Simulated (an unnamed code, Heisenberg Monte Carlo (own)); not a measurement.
# From J_ij to an ordering temperature, by hand: BaMn2As2

Given the computed couplings of BaMn2As2, work out by hand what they imply, and check the program's own numbers.

Program: the unnamed code. Level of theory: PBEsol; plane-wave spin-polarised DFT, collinear, default PAW files, exchange couplings from one run's states. Results are calculated unless marked as measured.

The experiments to compare with:

For BaMn2As2, tetragonal ThCr2Si2-type (solid-state synthesised polycrystal), “Nature of the Magnetic Order in BaMn2As2” (2009, arxiv:0907.4094) gives, by neutron powder diffraction, power-law fit of ordered moment: ordering temperature (Neel temperature) 625 ± 1 K [from a power-law fit to the ordered moment versus temperature].

In doubt: couplings from runs with rigid moments are approximate, which bears on exchange couplings and what follows from them.

### 1. The structure

The structure is tetragonal, space group I4/mmm (No. 139). The conventional cell has a = 4.264 Å, b = 4.264 Å, c = 13.381 Å, α = 90.00°, β = 90.00°, γ = 90.00°. Ba has 8 As at 3.54 Å nearest. Nearest to Mn lie 4 As at 2.61 Å. As has 4 Mn at 2.61 Å and 4 Ba at 3.54 Å nearest. Farther neighbours are not listed.

As a file:

```cif
data_structure
_symmetry_space_group_name_H-M 'I4/mmm'
_symmetry_Int_Tables_number 139
_cell_length_a 4.2637
_cell_length_b 4.2637
_cell_length_c 13.3810
_cell_angle_alpha 90.000
_cell_angle_beta 90.000
_cell_angle_gamma 90.000
_cell_volume 243.25
loop_
_atom_site_label
_atom_site_type_symbol
_atom_site_symmetry_multiplicity
_atom_site_Wyckoff_symbol
_atom_site_fract_x
_atom_site_fract_y
_atom_site_fract_z
_atom_site_occupancy
Ba1 Ba 2 a 0.00000 0.00000 0.00000 1
Mn1 Mn 4 d 0.00000 0.50000 0.25000 1
As1 As 4 e 0.50000 0.50000 0.13808 1
```

### 2. What the run gave

File input.yaml:

```yaml
crystal:
  lattice:
    - [-2.1318397545, 2.1318397545, 6.6904855244]
    - [2.1318397545, -2.1318397545, 6.6904855244]
    - [2.1318397545, 2.1318397545, -6.6904855244]
  atoms:
    - { symbol: Ba, position: [0.0, 0.0, 0.0] }
    - { symbol: Mn, position: [0.75, 0.25, 0.5], spin: 3.7 }
    - { symbol: Mn, position: [0.25, 0.75, 0.5], spin: -3.7 }
    - { symbol: As, position: [0.63807672, 0.63807672, 0.0] }
    - { symbol: As, position: [0.36192328, 0.36192328, 0.0] }
magnetization:
  spin_polarized: true
kpoints:
  mp_grid: { grid: [12, 12, 12] }
  band_path:
    path:
      - [0.0, 0.0, 0.0]
      - [0.0, 0.0, 0.5]
      - [0.25, 0.25, 0.25]
      - [0.0, 0.5, 0.0]
      - [0.0, 0.0, 0.0]
      - [0.5, 0.5, -0.5]
      - [0.2753824682, 0.7246175318, -0.2753824682]
    npoints: 11
hamiltonian:
  xc: pbesol
scf:
  occupations: { method: fermi_dirac, width: 0.05 }
  lower_state_search: "off"
output:
  write_bands: true
  eigenstates:
    nscf_kmesh: { grid: [12, 12, 12] }
    top_band: c70
    exchange_couplings: { magnetic: [{ species: Mn }] }
checkpoint:
  read: ground.run
```

Run with:

```
dft run input.yaml --threads 8 --pin off --max-ram 15360MiB --backend cpu --events-out ev --progress --plain --runs-dir out
```

Numbers of over 12 decimals in the logs are rounded to 6 here.

What it wrote:

```text
[...]
k-point 0 ↑: bands = [... 31 lower, 8.0140, 9.8251, 9.8251, 10.0792, 10.6340, 10.6985, 11.4230, 11.5856, ... 8 higher]
  k-point 1 ↑: bands = [... 31 lower, 8.0229, 9.5344, 9.5394, 10.0671, 10.7648, 10.8332, 11.4145, 11.7882, ... 8 higher]
  k-point 2 ↑: bands = [... 31 lower, 7.9930, 9.0903, 9.1335, 9.9892, 10.7759, 11.0554, 11.4274, 11.6902, ... 8 higher]
  k-point 162 ↓: bands = [... 31 lower, 8.2224, 8.8029, 9.8616, 9.8616, 10.3824, 10.4343, 11.4268, 11.7342, ... 8 higher]
[key lines of the parts left out:]
SCF converged after 3 iterations
Magnetization: -0.0000 μB (35.0000 up, 35.0000 down)
Free energy (F): -23228.828197 eV
Fermi energy:    10.198527 eV
```

The job ended after 32 min (8 threads of Intel Xeon at 2.70GHz, shared host; peak memory 6.6 GiB).

This run about the antiferromagnetic state, at constrained moments, gave the couplings below. The convention is E = −Σ J_ij e_i·e_j over ordered pairs of unit vectors, so every pair counts twice and J > 0 favours parallel moments. The Mn atoms that carry the moments see the same couplings, so one of them stands for all; s is +1 for neighbours whose moment is parallel in this state and −1 for opposed ones.

```csv
distance (Å),neighbours z,s,J (meV)
3.01,4,-1,-51.8
4.26,4,+1,-20
6.03,4,+1,0.00499
6.69,2,-1,-6.45
6.74,8,-1,0.0868
7.34,8,+1,-1.13
7.93,4,-1,-0.171
7.93,4,-1,-1.54
```

Shells beyond 7.93 Å are left out: from this cut on the running sum stays, over the next shells, within 2.5 % of the sum out to 11.3 Å, so closeness to the program's value is partly built in; the exercise shows the formula.

### 3. The molecular field

In mean field each spin sees h = 2 J₀ m along its own direction, with J₀ = Σ z s J (the 2 comes from counting each pair twice). For classical unit spins m = coth x − 1/x with x = h/k_BT, which is x/3 for small x, so order sets in at k_BT = 2 J₀/3.

| distance (Å) | z × s × J | term (meV) | running J₀ (meV) | 2 J₀/3k_B (K) |
| --- | --- | --- | --- | --- |
| 3.01 | 4 × (-1) × (-51.8) | 207 | 207 | 1603 |
| 4.26 | 4 × (+1) × (-20) | -80 | 127 | 984 |
| 6.03 | 4 × (+1) × (0.00499) | 0.0200 | 127 | 984 |
| 6.69 | 2 × (-1) × (-6.45) | 12.9 | 140 | 1084 |
| 6.74 | 8 × (-1) × (0.0868) | -0.694 | 139 | 1079 |
| 7.34 | 8 × (+1) × (-1.13) | -9.04 | 130 | 1009 |
| 7.93 | 4 × (-1) × (-0.171) | 0.684 | 131 | 1014 |
| 7.93 | 4 × (-1) × (-1.54) | 6.16 | 137 | 1062 |

With k_B = 0.08617 meV/K: T = 2 × 137.2 / (3 × 0.08617) = 1062 K. The program, summing all shells, gives 1054 K.

### 4. A check against total energies

The energy of a collinear order is −Σ z s J a spin, with the signs s of that order. Summed by program over every pair out to 11.3 Å, against the free energies of self-consistent runs at a smearing of 0.05 eV (meV a magnetic atom, above «antiferro +−»; q in fractions of the reciprocal vectors of the smallest cell):

| typed order | from the couplings | self-consistent | largest moment (μB) |
| --- | --- | --- | --- |
| antiferro q=(0,0,1/2) +−+− | 59.4 | 130 | 3.68 |
| antiferro q=(0,1/2,0) +−+− | 140 | 178 | 3.68 |
| ferro ++ | 450 | 374 | 3.60 |

### 5. Outcome

```
J₀ from the table                     : 137 meV
mean-field temperature by hand        : 1062 K
mean-field temperature of the program : 1054 K
```

The table gives J₀ = 137 meV and a mean-field temperature of 1062 K, 0.71 % from the program's value. Summed by distance, the neighbours at 3.01 Å support the order most, with 207 meV. The negative terms, 3 of 8, work against the order and lower J₀ by 89.7 meV together. The couplings miss the energies of the other orders by up to 54 %; leaving out the last 1 Å of pairs moves the sums by up to 1.05 meV. Fluctuations lower the estimate: 356 K by Tyablikov, 448 K by Monte Carlo (own code), smoothed heat-capacity peak and 492 K by its susceptibility peak, against 1054 K in mean field.

**Limits.** The temperatures are classical; quantum spins would order higher, so which level comes nearest to experiment can rest on a cancellation. On simple test lattices, Monte Carlo cells of this size put the heat-capacity peak about 5 % under the transition. Couplings at another state differ pair by pair by 26 % of their summed size (both at rigid moments); this tests the other formula, not the couplings tabled. In sibling runs with other settings (the kind of rotation and the functional; 3 of 3 at rigid moments) the mean-field temperature, where this order stays the lowest by its couplings, runs from 1009 to 1128 K. This exercise is set only for crystals whose listed pairs give the program's mean-field value within 4 %, so that agreement is no test of the method. Temperatures are for classical spins of fixed length. The cell is a computed entry of a database, at its computed volume; whether it is the phase that this substance takes at low temperature was not checked, so the results belong to this structure alone. Left out of this account: 1 Monte Carlo run that failed a check (kept pairs that miss the full mean field or do not join the spins in all directions, a cold end out of equilibrium, or a doubtful anisotropy). The program's own search for lower states was off in the run that this rests on.

Calculation against experiment:

```
                quantity  measured  mean field, by hand      Tyablikov  Monte Carlo (own code), smoothed heat-capacity peak  its susceptibility peak
ordering temperature (K)       625       1062 (+69.9 %)  356 (-43.1 %)                                        448 (-28.3 %)            492 (-21.3 %)
```

Measured values from arxiv:0907.4094 (2009).

Verdict: For the ordering temperature, of the levels listed nearest comes its susceptibility peak (-21.3 %) and farthest mean field, by hand (+69.9 %). No cell relaxation is part of this session.

[Logs and program files are shortened in this print: banners, set-up blocks, solver, clock and traceback lines can be left out without a mark of their own.]

[Logs are printed without paths, hosts, clocks, repeated set-up lines and the standing remarks that a program may print on its own settings, such as how far it seeks lower states.]

[Hosts, paths, dates, database ids (printed as entryN), source tags and the programs' standing remarks are cut or masked in the printed files.]

[Where a cell is said to come from a database of computed structures, the database is the Materials Project.]
